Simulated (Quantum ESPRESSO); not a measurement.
## KCl (Fm-3m): phonons against volume

Which modes of KCl drive its thermal expansion?

What experiment has found for this phase:
- volume expansion coefficient 111.3 1e-6/K and heat capacity C_P per formula unit 51.7 J/mol/K near room temperature (given in “High-Throughput Prediction of Finite-Temperature Properties using the Quasi-Harmonic Approximation”, 2016, arXiv:1603.06924)
- volume expansion coefficient 114.9 1e-6/K near room temperature (given in “Descriptors for thermal expansion in solids”, 2017, arXiv:1701.03966)

Method: DFT LDA, scalar-relativistic, plane waves, GBRV ultrasoft pseudopotentials, in Quantum ESPRESSO 7.5.

### Step 1. The structure

It takes space group Fm-3m (No. 225, cubic). The conventional cell has a = 6.293 Å, b = 6.293 Å, c = 6.293 Å, α = 90.00°, β = 90.00°, γ = 90.00°. Nearest to K lie 6 Cl at 3.15 Å. Nearest to Cl lie 6 K at 3.15 Å. Farther neighbours and most contacts between anions are not listed.

### Step 2. Probe on a coarse mesh

Before spending time, one coarse run tells the gap and the pressure of the starting cell.

The input, probe.in:

```
&CONTROL
  calculation = 'scf'
  prefix      = 'x'
  outdir      = './tmp'
  pseudo_dir  = './pseudo'
  tprnfor     = .true.
  tstress     = .true.
  verbosity   = 'high'
/
&SYSTEM
  ibrav       = 0
  nat         = 2
  ntyp        = 2
  ecutwfc     = 40.0
  ecutrho     = 240.0
  occupations = 'smearing'
  smearing    = 'gaussian'
  degauss     = 0.01
/
&ELECTRONS
  conv_thr         = 1.0d-07
  mixing_beta      = 0.7
  electron_maxstep = 100
/
ATOMIC_SPECIES
 K      39.0983  K.upf
 Cl     35.4500  Cl.upf
CELL_PARAMETERS angstrom
     0.000000000    3.146470000    3.146470000
     3.146470000    0.000000000    3.146470000
     3.146470000    3.146470000    0.000000000
ATOMIC_POSITIONS crystal
 K      0.000000000   0.000000000   0.000000000
 Cl     0.500000000   0.500000000   0.500000000
K_POINTS automatic
 6 6 6 0 0 0
```

Launch:

```bash
> OMP_NUM_THREADS=1 mpirun -n 4 pw.x -nk 4 -in probe.in > probe.out
```

Output:

```text
Program PWSCF v.7.5

     This program is part of the open-source Quantum ESPRESSO suite
     for quantum simulation of materials; please cite
         "P. Giannozzi et al., J. Phys.:Condens. Matter 21 395502 (2009);
         "P. Giannozzi et al., J. Phys.:Condens. Matter 29 465901 (2017);
         "P. Giannozzi et al., J. Chem. Phys. 152 154105 (2020);
     in publications or presentations arising from this work. More details at

     Message from routine setup:
     using ibrav=0 with symmetry is DISCOURAGED, use correct ibrav instead

     G-vector sticks info
     --------------------
     sticks:   dense  smooth     PW     G-vecs:    dense   smooth      PW
     Sum        1159     769    241                26469    14331    2421

     Using Slab Decomposition

     bravais-lattice index     =            0
     lattice parameter (alat)  =       8.4089  a.u.
     unit-cell volume          =     420.4336 (a.u.)^3
     number of atoms/cell      =            2
     number of atomic types    =            2
     number of electrons       =        16.00
     number of Kohn-Sham states=           12
     kinetic-energy cutoff     =      40.0000  Ry
     charge density cutoff     =     240.0000  Ry
     scf convergence threshold =      1.0E-07
     mixing beta               =       0.7000
     number of iterations used =            8  plain     mixing
     Exchange-correlation=  SLA  PZ   NOGX NOGC
                           (   1   1   0   0   0   0   0)

     celldm(1)=   8.408867  celldm(2)=   0.000000  celldm(3)=   0.000000
     celldm(4)=   0.000000  celldm(5)=   0.000000  celldm(6)=   0.000000

     crystal axes: (cart. coord. in units of alat)
               a(1) = (   0.000000   0.707107   0.707107 )
               a(2) = (   0.707107   0.000000   0.707107 )
               a(3) = (   0.707107   0.707107   0.000000 )

     reciprocal axes: (cart. coord. in units 2 pi/alat)
               b(1) = ( -0.707107  0.707107  0.707107 )
               b(2) = (  0.707107 -0.707107  0.707107 )
               b(3) = (  0.707107  0.707107 -0.707107 )

     PseudoPot. # 1 for K  read from file:
     ./pseudo/K.upf
     Pseudo is Ultrasoft + core correction, Zval =  9.0
     Using radial grid of  841 points,  6 beta functions with:
                l(1) =   0
                l(2) =   0
                l(3) =   1
                l(4) =   1
                l(5) =   2
                l(6) =   2
     Q(r) pseudized with  6 coefficients,  rinner =    1.500   1.500   1.500
                                                       1.500   1.500

     PseudoPot. # 2 for Cl read from file:
     ./pseudo/Cl.upf
     Pseudo is Ultrasoft + core correction, Zval =  7.0
     Using radial grid of  909 points,  6 beta functions with:
                l(1) =   0
                l(2) =   0
                l(3) =   1
                l(4) =   1
                l(5) =   2
                l(6) =   2
     Q(r) pseudized with  8 coefficients,  rinner =    1.300   1.300   1.300
                                                       1.300   1.300

     atomic species   valence    mass     pseudopotential
     K                 9.00    39.09830     K ( 1.00)
     Cl                7.00    35.45000     Cl( 1.00)

     48 Sym. Ops., with inversion, found

                                    s                        frac. trans.

      isym =  1     identity

 cryst.   s( 1) = (     1          0          0      )
                  (     0          1          0      )
                  (     0          0          1      )

 cart.    s( 1) = (  1.0000000 -0.0000000  0.0000000 )
                  ( -0.0000000  1.0000000  0.0000000 )
                  ( -0.0000000  0.0000000  1.0000000 )

      isym =  2     180 deg rotation - cart. axis [0,0,1]

 cryst.   s( 2) = (     0          1         -1      )
                  (     1          0         -1      )
                  (     0          0         -1      )

 cart.    s( 2) = ( -1.0000000  0.0000000  0.0000000 )
                  (  0.0000000 -1.0000000  0.0000000 )
                  (  0.0000000 -0.0000000  1.0000000 )

      isym =  3     180 deg rotation - cart. axis [0,1,0]

 cryst.   s( 3) = (     0         -1          1      )
                  (     0         -1          0      )
                  (     1         -1          0      )

 cart.    s( 3) = ( -1.0000000 -0.0000000 -0.0000000 )
                  (  0.0000000  1.0000000 -0.0000000 )
                  (  0.0000000  0.0000000 -1.0000000 )

      isym =  4     180 deg rotation - cart. axis [1,0,0]

 cryst.   s( 4) = (    -1          0          0      )
                  (    -1          0          1      )
                  (    -1          1          0      )

 cart.    s( 4) = (  1.0000000  0.0000000 -0.0000000 )
                  ( -0.0000000 -1.0000000 -0.0000000 )
                  ( -0.0000000 -0.0000000 -1.0000000 )

      isym =  5     180 deg rotation - cart. axis [1,1,0]

 cryst.   s( 5) = (    -1          0          1      )
[...]
cart.    s( 5) = ( -0.0000000  1.0000000 -0.0000000 )
[...]
isym =  6     180 deg rotation - cart. axis [1,-1,0]

 cryst.   s( 6) = (     0         -1          0      )
[...]
cart.    s( 6) = (  0.0000000 -1.0000000 -0.0000000 )
[...]
isym =  7      90 deg rotation - cart. axis [0,0,-1]

 cryst.   s( 7) = (     0          1          0      )
[...]
cart.    s( 7) = (  0.0000000  1.0000000  0.0000000 )
[...]
isym =  8      90 deg rotation - cart. axis [0,0,1]

 cryst.   s( 8) = (     1          0         -1      )
[...]
cart.    s( 8) = ( -0.0000000 -1.0000000  0.0000000 )
[...]
isym =  9     180 deg rotation - cart. axis [1,0,1]

 cryst.   s( 9) = (    -1          1          0      )
[...]
cart.    s( 9) = (  0.0000000  0.0000000  1.0000000 )
[...]
isym = 10     180 deg rotation - cart. axis [-1,0,1]

 cryst.   s(10) = (     0          0         -1      )
[...]
cart.    s(10) = ( -0.0000000  0.0000000 -1.0000000 )
[...]
isym = 11      90 deg rotation - cart. axis [0,1,0]

 cryst.   s(11) = (     0          0          1      )
[...]
cart.    s(11) = ( -0.0000000 -0.0000000  1.0000000 )
[...]
isym = 12      90 deg rotation - cart. axis [0,-1,0]

 cryst.   s(12) = (     1         -1          0      )
[...]
1.0000   1.0000   1.0000   1.0000   1.0000   1.0000   1.0000   1.0000
     0.0000   0.0000   0.0000   0.0000

          k = 0.2357 0.0000-0.0000 (  1800 PWs)   bands (ev):

   -26.2459 -11.4646  -9.9144  -9.9144  -9.8246   0.1843   0.5554   0.5554
     6.1654   8.0237   9.4182   9.4193

     occupation numbers
     1.0000   1.0000   1.0000   1.0000   1.0000   1.0000   1.0000   1.0000
     0.0000   0.0000   0.0000   0.0000

          k = 0.3536 0.1179-0.1179 (  1804 PWs)   bands (ev):

   -26.2410 -11.5031  -9.9246  -9.9226  -9.7812  -0.1288   0.3874   0.4387
     7.1654   7.8547  10.1478  10.3054

     occupation numbers
     1.0000   1.0000   1.0000   1.0000   1.0000   1.0000   1.0000   1.0000
     0.0000   0.0000   0.0000   0.0000

          k =-0.2357-0.4714 0.4714 (  1787 PWs)   bands (ev):

   -26.2371 -11.5434  -9.9390  -9.9223  -9.7287  -0.3353   0.2306   0.3112
     7.8887   8.6104  10.6214  10.8662

     occupation numbers
     1.0000   1.0000   1.0000   1.0000   1.0000   1.0000   1.0000   1.0000
     0.0000   0.0000   0.0000   0.0000

          k =-0.1179-0.3536 0.3536 (  1800 PWs)   bands (ev):

   -26.2381 -11.5478  -9.9499  -9.9104  -9.7150  -0.3125   0.2838   0.2947
     7.8312   8.5597  10.2899  10.4229

     occupation numbers
     1.0000   1.0000   1.0000   1.0000   1.0000   1.0000   1.0000   1.0000
     0.0000   0.0000   0.0000   0.0000

          k = 0.0000-0.2357 0.2357 (  1817 PWs)   bands (ev):

[...]
occupation numbers
[...]
k = 0.4714 0.0000-0.0000 (  1768 PWs)   bands (ev):

[...]
occupation numbers
[...]
k =-0.1179-0.5893 0.5893 (  1785 PWs)   bands (ev):

[...]
occupation numbers
[...]
k =-0.0000-0.4714 0.4714 (  1790 PWs)   bands (ev):

[...]
occupation numbers
[...]
k =-0.7071 0.0000 0.0000 (  1772 PWs)   bands (ev):

   -26.2346 -11.3125 -10.0554  -9.9598  -9.9598  -0.0670   0.3949   0.3949
     6.7978   8.5870  10.2723  10.6432

     occupation numbers
     1.0000   1.0000   1.0000   1.0000   1.0000   1.0000   1.0000   1.0000
     0.0000   0.0000   0.0000   0.0000

          k =-0.2357-0.4714 0.7071 (  1806 PWs)   bands (ev):

   -26.2372 -11.4796  -9.9667  -9.9385  -9.7910  -0.1781   0.2948   0.3087
     7.7983   8.0654  10.2358  11.0098

     occupation numbers
     1.0000   1.0000   1.0000   1.0000   1.0000   1.0000   1.0000   1.0000
     0.0000   0.0000   0.0000   0.0000

          k =-0.1179-0.3536 0.5893 (  1792 PWs)   bands (ev):

   -26.2353 -11.4660  -9.9836  -9.9637  -9.7839  -0.1327   0.1634   0.2535
     8.2140   8.4735  10.0124  10.3596

     occupation numbers
     1.0000   1.0000   1.0000   1.0000   1.0000   1.0000   1.0000   1.0000
     0.0000   0.0000   0.0000   0.0000

          k =-0.7071 0.2357 0.0000 (  1786 PWs)   bands (ev):

   -26.2345 -11.3881 -10.0313  -9.9837  -9.8453   0.0224   0.1791   0.2490
     7.5312   9.1938   9.3341  10.5203

     occupation numbers
     1.0000   1.0000   1.0000   1.0000   1.0000   1.0000   1.0000   1.0000
     0.0000   0.0000   0.0000   0.0000

     the Fermi energy is     2.3752 ev

!    total energy              =     -90.53861794 Ry
     estimated scf accuracy    <          2.7E-09 Ry
     smearing contrib. (-TS)   =      -0.00000000 Ry
     internal energy E=F+TS    =     -90.53861794 Ry

     The total energy is F=E-TS. E is the sum of the following terms:
     one-electron contribution =     -30.36561431 Ry
     hartree contribution      =      19.82938030 Ry
     xc contribution           =     -18.33550387 Ry
     ewald contribution        =     -61.66688006 Ry

     convergence has been achieved in   7 iterations

     negative rho (up, down):  1.430E-02 0.000E+00

     Forces acting on atoms (cartesian axes, Ry/au):

     atom    1 type  1   force =     0.00000000    0.00000000   -0.00000000
     atom    2 type  2   force =    -0.00000000   -0.00000000    0.00000000
     The non-local contrib.  to forces
     atom    1 type  1   force =    -0.00000000    0.00000000    0.00000000
     atom    2 type  2   force =     0.00000000    0.00000000   -0.00000000
     The ionic contribution  to forces
     atom    1 type  1   force =     0.00000000    0.00000000    0.00000000
     atom    2 type  2   force =     0.00000000   -0.00000000    0.00000000
     The local contribution  to forces
     atom    1 type  1   force =     0.00000000    0.00000000    0.00000000
     atom    2 type  2   force =    -0.00000000   -0.00000000   -0.00000000
     The core correction contribution to forces
     atom    1 type  1   force =     0.00000000    0.00000000    0.00000000
     atom    2 type  2   force =    -0.00000000    0.00000000   -0.00000000
     The Hubbard contrib.    to forces
     atom    1 type  1   force =     0.00000000    0.00000000    0.00000000
     atom    2 type  2   force =     0.00000000    0.00000000    0.00000000
     The SCF correction term to forces
     atom    1 type  1   force =     0.00000000   -0.00000000   -0.00000000
     atom    2 type  2   force =     0.00000000   -0.00000000   -0.00000000

     Total force =     0.000000     Total SCF correction =     0.000000

     Computing stress (Cartesian axis) and pressure

     negative rho (up, down):  1.430E-02 0.000E+00
          total   stress  (Ry/bohr**3)                   (kbar)     P=      -26.33
  -0.00017898  -0.00000000  -0.00000000          -26.33       -0.00       -0.00
  -0.00000000  -0.00017898  -0.00000000           -0.00      -26.33       -0.00
  -0.00000000  -0.00000000  -0.00017898           -0.00       -0.00      -26.33

     kinetic stress (kbar)   6876.15      0.00      0.00
                                0.00   6876.15     -0.00
                                0.00     -0.00   6876.15

     local   stress (kbar)  -5075.24      0.00      0.00
                                0.00  -5075.24      0.00
                                0.00      0.00  -5075.24

     nonloc. stress (kbar)   4816.95      0.00      0.00
                                0.00   4816.95      0.00
                                0.00      0.00   4816.95

     hartree stress (kbar)   2312.69     -0.00      0.00
                               -0.00   2312.69      0.00
                                0.00      0.00   2312.69

     exc-cor stress (kbar)   -277.13      0.00      0.00
                                0.00   -277.13      0.00
                                0.00      0.00   -277.13

     corecor stress (kbar)  -1487.56     -0.00     -0.00
                               -0.00  -1487.56      0.00
                               -0.00      0.00  -1487.56

     ewald   stress (kbar)  -7192.19      0.00      0.00
                                0.00  -7192.19      0.00
                                0.00      0.00  -7192.19

     hubbard stress (kbar)      0.00      0.00      0.00
                                0.00      0.00      0.00
                                0.00      0.00      0.00

     DFT-D   stress (kbar)      0.00      0.00      0.00
[...]
XDM     stress (kbar)      0.00      0.00      0.00
[...]
dft-nl  stress (kbar)      0.00      0.00      0.00
                                0.00      0.00      0.00
                                0.00      0.00      0.00

     TS-vdW  stress (kbar)      0.00      0.00      0.00
                                0.00      0.00      0.00
                                0.00      0.00      0.00

     MDB     stress (kbar)      0.00      0.00      0.00
                                0.00      0.00      0.00
                                0.00      0.00      0.00

     3D-RISM stress (kbar)      0.00      0.00      0.00
                                0.00      0.00      0.00
                                0.00      0.00      0.00

     Writing all to output data dir ./tmp/x.save/ :
     XML data file, charge density, pseudopotentials, collected wavefunctions

   JOB DONE.
```

The job ended after 4.7 s (4 MPI ranks of Intel Xeon Platinum 8488C (Sapphire Rapids), shared host; 18 s of CPU time).

This step gave:

```
volume per atom   : 31.15 Å³
pressure          : -2.633 GPa
gap on the k-mesh : 4.741 eV
```

The start is under -2.6 GPa at this level and looks like an insulator or semiconductor on this mesh.

(Part 1 of 9 ends here.)

[Logs are printed without paths, hosts, clocks, repeated set-up lines and the standing remarks that a program may print on its own settings, such as how far it seeks lower states.]

[Hosts, paths, dates, database ids (printed as entryN), source tags and the programs' standing remarks are cut or masked in the printed files.]

[A step with changed settings may run another functional than the one named; its input shows which.]

[Of the runs on displaced cells, only some may be shown.]
